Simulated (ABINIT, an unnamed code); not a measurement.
**MgH2O2 (C2): G0W0 with ABINIT, start to end**

Wanted: ground state, empty states, screening and self-energy for MgH2O2 (C2).

Calculated with ABINIT 10.8.3; LDA and many-body steps on it, plane waves.

## 1. The starting structure

Symmetry: C2, No. 5, monoclinic system. The conventional cell has a = 5.515 Å, b = 3.170 Å, c = 4.890 Å, α = 90.00°, β = 94.95°, γ = 90.00°. Nearest to Mg lie 6 O at 2.10 to 2.13 Å. Nearest to H lie 1 O at 0.97 Å. Nearest to O lie 1 H at 0.97 Å and 3 Mg at 2.10 to 2.13 Å. Farther neighbours and most contacts between anions are not listed.

The cell and positions are those that the Materials Project relaxed with its own functionals (PBE, PBE+U or r2SCAN), kept fixed.

## 2. Ground state

This step: ABINIT 10.8.3; DFT, LDA, plane waves, norm-conserving pseudopotentials.

The ground-state density comes first.

Input file run.abi:

```
acell 3*1.0 Angstrom
rprim 
  2.757685000000 -1.585117000000 0.000000000000
  2.757685000000 1.585117000000 0.000000000000
  -0.421957000000 0.000000000000 4.872083000000
ntypat 3
znucl 12 1 8
natom 5
typat 1 2 2 3 3
xred 
  0.969525000000 0.030475000000 -0.000000000000
  0.192992000000 0.412424000000 0.592471000000
  0.587576000000 0.807008000000 0.407529000000
  0.283862000000 0.341340000000 0.784642000000
  0.658660000000 0.716138000000 0.215358000000
pp_dirpath "pseudos"
pseudos "Mg.upf, H.upf, O.upf"
ecut 38
ngkpt 8 8 4
nshiftk 1
shiftk 0 0 0
kptopt 1
chksymbreak 0
nband 18
occopt 1
tolvrs 1e-10
nstep 60
prtwf 0
optforces 0
optstress 0
indata_prefix "in"
outdata_prefix "out"
tmpdata_prefix "tmp"
```

Run with:

```sh
OMP_NUM_THREADS=1 mpirun -n 4 abinit run.abi > log
```

Numbers of over 12 decimals in the logs are rounded to 6 here.

Output:

```text
.Version 10.8.3 of ABINIT. v10.8.2 released Aug 2026.

 Symmetries : space group C2 (#  5); Bravais mC (1-face-center monocl.)
================================================================================
 Values of the parameters that define the memory need of the present run
     intxc =       0    ionmov =       0      iscf =       7    lmnmax =       5
     lnmax =       5     mgfft =      54  mpssoang =       3    mqgrid =    3001
     natom =       5  nloc_mem =       1    nspden =       1   nspinor =       1
    nsppol =       1      nsym =       2    n1xccc =    2501    ntypat =       3
    occopt =       1   xclevel =       1
-    mband =          18        mffmem =           1         mkmem =          20
       mpw =        3240          nfft =       69984          nkpt =          78
================================================================================
  Rough estimation (10% accuracy) of disk space for files :
================================================================================

--------------------------------------------------------------------------------
------------- Echo of variables that govern the present computation ------------
--------------------------------------------------------------------------------
 -outvars: echo values of preprocessed input variables --------
            acell      1.8897261259E+00  1.8897261259E+00  1.8897261259E+00 Bohr

      chksymbreak           0
             ecut      3.80000000E+01 Hartree
-          fftalg         312

              ixc       -1012
              kpt      0.00000000E+00  0.00000000E+00  0.00000000E+00
                       1.25000000E-01  0.00000000E+00  0.00000000E+00
                       2.50000000E-01  0.00000000E+00  0.00000000E+00
                       3.75000000E-01  0.00000000E+00  0.00000000E+00
                       5.00000000E-01  0.00000000E+00  0.00000000E+00
                       1.25000000E-01  1.25000000E-01  0.00000000E+00
                       2.50000000E-01  1.25000000E-01  0.00000000E+00
                       3.75000000E-01  1.25000000E-01  0.00000000E+00
                       5.00000000E-01  1.25000000E-01  0.00000000E+00
   [... 39 further rows ...]
                      -3.75000000E-01  5.00000000E-01  2.50000000E-01
                      -2.50000000E-01  5.00000000E-01  2.50000000E-01
                       outvar_i_n : Printing only first  50 k-points.
         kptrlatt        8    0    0      0    8    0      0    0    4
          kptrlen      3.69654702E+01
P           mkmem          20
            natom           5
            nband          18
            ngfft          36      36      54
             nkpt          78
            nstep          60
             nsym           2
           ntypat           3
              occ      2.000000  2.000000  2.000000  2.000000  2.000000  2.000000
                       2.000000  2.000000  2.000000  2.000000  2.000000  2.000000
                       0.000000  0.000000  0.000000  0.000000  0.000000  0.000000
        optforces           0
        optstress           0
            prtwf           0
            rprim      2.7576850000E+00 -1.5851170000E+00  0.0000000000E+00
[...]
spgroup           5

           tolvrs      1.00000000E-10

             xred      9.6952500000E-01  3.0475000000E-02  0.0000000000E+00
[...]
znucl       12.00000    1.00000    8.00000

================================================================================

 chkinp: Checking input parameters for consistency.

================================================================================
== DATASET  1 ==================================================================
-   mpi_nproc: 4, omp_nthreads: 1 (-1 if OMP is not activated)

--- !DatasetInfo
iteration_state: {dtset: 1, }
dimensions: {natom: 5, nkpt: 78, mband: 18, nsppol: 1, nspinor: 1, nspden: 1, mpw: 3240, }
cutoff_energies: {ecut:  38.0, pawecutdg:  -1.0, }
electrons: {nelect:   2.40000000E+01, charge:   0.00000000E+00, occopt:   1.00000000E+00, tsmear:   1.00000000E-02, }

 Real(R)+Recip(G) space primitive vectors, cartesian coordinates (Bohr,Bohr^-1):
 R(1)=  5.2112694 -2.9954370  0.0000000  G(1)=  0.0959459 -0.1669206  0.0083096
 R(2)=  5.2112694  2.9954370  0.0000000  G(2)=  0.0959459  0.1669206  0.0083096
 R(3)= -0.7973832  0.0000000  9.2069025  G(3)=  0.0000000  0.0000000  0.1086142
 Unit cell volume ucvol=  2.8744003E+02 bohr^3
 Angles (23,13,12)=  9.42901162E+01  9.42901162E+01  5.97805679E+01 degrees

 getcut: wavevector=  0.0000  0.0000  0.0000  ngfft=  36  36  54
         ecut(hartree)=     38.000   => boxcut(ratio)=   2.10617

--- Pseudopotential description ------------------------------------------------
- Mg Generated using ONCVPSP code by D. R. Hamann
- 12.00000  10.00000  180309                  znucl, zion, pspdat
12 -1012 1 -1 1510                            pspcod,pspxc,lmax,lloc,mmax
     nproj     2     2     0
  pspatm : epsatm=    9.23542517
         --- l  ekb(1:nproj) -->
[...]
pspatm: atomic psp has been read  and splines computed

- H Generated using ONCVPSP code by D. R. Hamann
-  1.00000   1.00000  180309                  znucl, zion, pspdat
12 -1012 1 -1 1180                            pspcod,pspxc,lmax,lloc,mmax
     nproj     2     1     0
  pspatm : epsatm=    0.35439867
         --- l  ekb(1:nproj) -->
[...]
1   -0.275071
 pspatm: atomic psp has been read  and splines computed

- O Generated using ONCVPSP code by D. R. Hamann
-  8.00000   6.00000  201201                  znucl, zion, pspdat
12 -1012 2 -1 926                             pspcod,pspxc,lmax,lloc,mmax
     nproj     2     2     1
  pspatm : epsatm=    6.27558587
         --- l  ekb(1:nproj) -->
[...]
2   -1.033686
 pspatm: atomic psp has been read  and splines computed

   5.39889462E+02                                ecore*ucvol(ha*bohr**3)
--------------------------------------------------------------------------------

_setup2: Arith. and geom. avg. npw (full set) are    3215.770    3215.760

================================================================================

--- !BeginCycle
iteration_state: {dtset: 1, }
solver: {iscf: 7, nstep: 60, nline: 4, wfoptalg: 0, }
tolerances: {tolvrs: 1.00E-10, }

     iter   Etot(hartree)      deltaE(h)  residm     vres2
 ETOT  1  -93.355420311787    -9.336E+01 1.045E-01 9.667E+02
 ETOT  2  -93.365271345513    -9.851E-03 1.455E-02 7.474E+02
 ETOT  3  -93.604781546904    -2.395E-01 7.294E-03 2.539E+01
 ETOT  4  -93.608577277238    -3.796E-03 1.623E-03 6.045E-01
 ETOT  5  -93.608726657197    -1.494E-04 8.025E-04 3.948E-02
 ETOT  6  -93.608730038487    -3.381E-06 4.376E-04 3.090E-04
 ETOT  7  -93.608730094516    -5.603E-08 1.151E-03 5.864E-05
 ETOT  8  -93.608730099838    -5.322E-09 4.816E-04 3.817E-07
 ETOT  9  -93.608730099914    -7.599E-11 8.326E-04 9.605E-08
 ETOT 10  -93.608730099933    -1.917E-11 2.509E-04 7.466E-10
 ETOT 11  -93.608730099934    -1.094E-12 3.230E-04 1.006E-11

 At SCF step   11       vres2   =  1.01E-11 < tolvrs=  1.00E-10 =>converged.

--- !ResultsGS
iteration_state: {dtset: 1, }
comment   : Summary of ground state results
lattice_vectors:
- [  5.2112694,  -2.9954370,   0.0000000, ]
- [  5.2112694,   2.9954370,   0.0000000, ]
- [ -0.7973832,   0.0000000,   9.2069025, ]
lattice_lengths: [   6.01082,    6.01082,    9.24137, ]
lattice_angles: [ 94.290,  94.290,  59.781, ] # degrees, (23, 13, 12)
lattice_volume:   2.8744003E+02
convergence: {deltae: -1.094E-12, res2:  1.006E-11, residm:  3.230E-04, diffor:  0.000E+00, }
etotal    :  -9.36087301E+01
entropy   :   0.00000000E+00
fermie    :   1.02615148E-02
cartesian_stress_tensor: null
pressure_GPa: null
xred      :
- [  9.6953E-01,   3.0475E-02,   0.0000E+00, Mg]
- [  1.9299E-01,   4.1242E-01,   5.9247E-01,  H]
- [  5.8758E-01,   8.0701E-01,   4.0753E-01,  H]
- [  2.8386E-01,   3.4134E-01,   7.8464E-01,  O]
- [  6.5866E-01,   7.1614E-01,   2.1536E-01,  O]
cartesian_forces: null
force_length_stats: {min: null, max: null, mean: null, }

 Integrated electronic density in atomic spheres:
 ------------------------------------------------
 Atom  Sphere_radius  Integrated_density
[...]
================================================================================

 ----iterations are completed or convergence reached----

 Mean square residual over all n,k,spin=   29.432E-08; max=  32.301E-05
 reduced coordinates (array xred) for    5 atoms
       0.969525000000      0.030475000000      0.000000000000
       0.192992000000      0.412424000000      0.592471000000
       0.587576000000      0.807008000000      0.407529000000
       0.283862000000      0.341340000000      0.784642000000
       0.658660000000      0.716138000000      0.215358000000
 rms dE/dt=  0.0000E+00; max dE/dt=  0.0000E+00; dE/dt below (all hartree)
    1       0.000000000000      0.000000000000      0.000000000000
    2       0.000000000000      0.000000000000      0.000000000000
    3       0.000000000000      0.000000000000      0.000000000000
    4       0.000000000000      0.000000000000      0.000000000000
    5       0.000000000000      0.000000000000      0.000000000000

 cartesian coordinates (angstrom) at end:
    1      2.757685    -1.488504     0.000000
    2      1.419549     0.347825     2.886568
    3      3.673864     0.347825     1.985515
    4      1.393025     0.091109     3.822841
    5      3.700388     0.091109     1.049242
 length scales=  1.889726125908  1.889726125908  1.889726125908 bohr
              =  1.000000000000  1.000000000000  1.000000000000 angstroms
 prteigrs : about to open file out_EIG
 Fermi (or HOMO) energy (hartree) =   0.01026   Average Vxc (hartree)=  -0.37386
 Eigenvalues (hartree) for nkpt=  78  k points:
 kpt#   1, nband= 18, wtk=  0.00391, kpt=  0.0000  0.0000  0.0000 (reduced coord)
  -2.60262   -1.40620   -1.40500   -1.40483   -0.64061   -0.59938   -0.23301   -0.10892
  -0.00945   -0.00843    0.00897    0.01026    0.15607    0.32023    0.43774    0.54793
   0.59119    0.61093
 prteigrs : prtvol=0 or 1, do not print more k-points.

--- !EnergyTerms
iteration_state     : {dtset: 1, }
comment             : Components of total free energy in Hartree
kinetic             :  5.73297383459000E+01
hartree             :  3.46645737050637E+01
xc                  : -1.67183683977072E+01
Ewald energy        : -4.75018788700438E+01
psp_core            :  1.87826814901536E+00
local_psp           : -9.94017046885576E+01
non_local_psp       : -2.38593583436049E+01
total_energy        : -9.36087300999344E+01
total_energy_eV     : -2.54722331074510E+03
band_energy         : -1.70452016527954E+01

== END DATASET(S) ==============================================================
================================================================================

 -outvars: echo values of variables after computation  --------
           etotal     -9.3608730100E+01
            nband          18
             nkpt          78
          spgroup           5
 [... the other variables as echoed above ...]

 Calculation completed.
```

Run time: 35 s. Hardware: 4 MPI ranks of Arm Neoverse V2, shared host; peak memory 0.36 GiB; 2.3 min of CPU time.

This step gave:

| Quantity | Value |
| --- | --- |
| total energy | -2547.2233 eV |
| gap | 3.968 eV |
| k of the valence top | 0, 0, 0 |
| k of the conduction bottom | 0, 0, 0 |
| least direct gap | 3.968 eV |

The gap is direct, at Γ.

(Part 1 of 3 ends here.)

[Paths, hosts, dates, memory and timing lines, banners, echoed tables and standing remarks are left out of the program output.]

[Logs are printed without paths, hosts, clocks, repeated set-up lines and the standing remarks that a program may print on its own settings, such as how far it seeks lower states.]

[Runs of the session that timed out or met a known fault of the program may be left out.]

[Hosts, paths, dates, database ids (printed as entryN), source tags and the programs' standing remarks are cut or masked in the printed files.]

[G0W0 gaps are taken among the corrected bands and points alone; a level outside them can change the order at an edge.]

[Where the unnamed code stands beside ABINIT at settings called matched, ABINIT's density can come from a denser mesh and the files from another edition; pairs whose starting gaps differed by over 0.03 eV were left out, so agreement reads better than it is.]
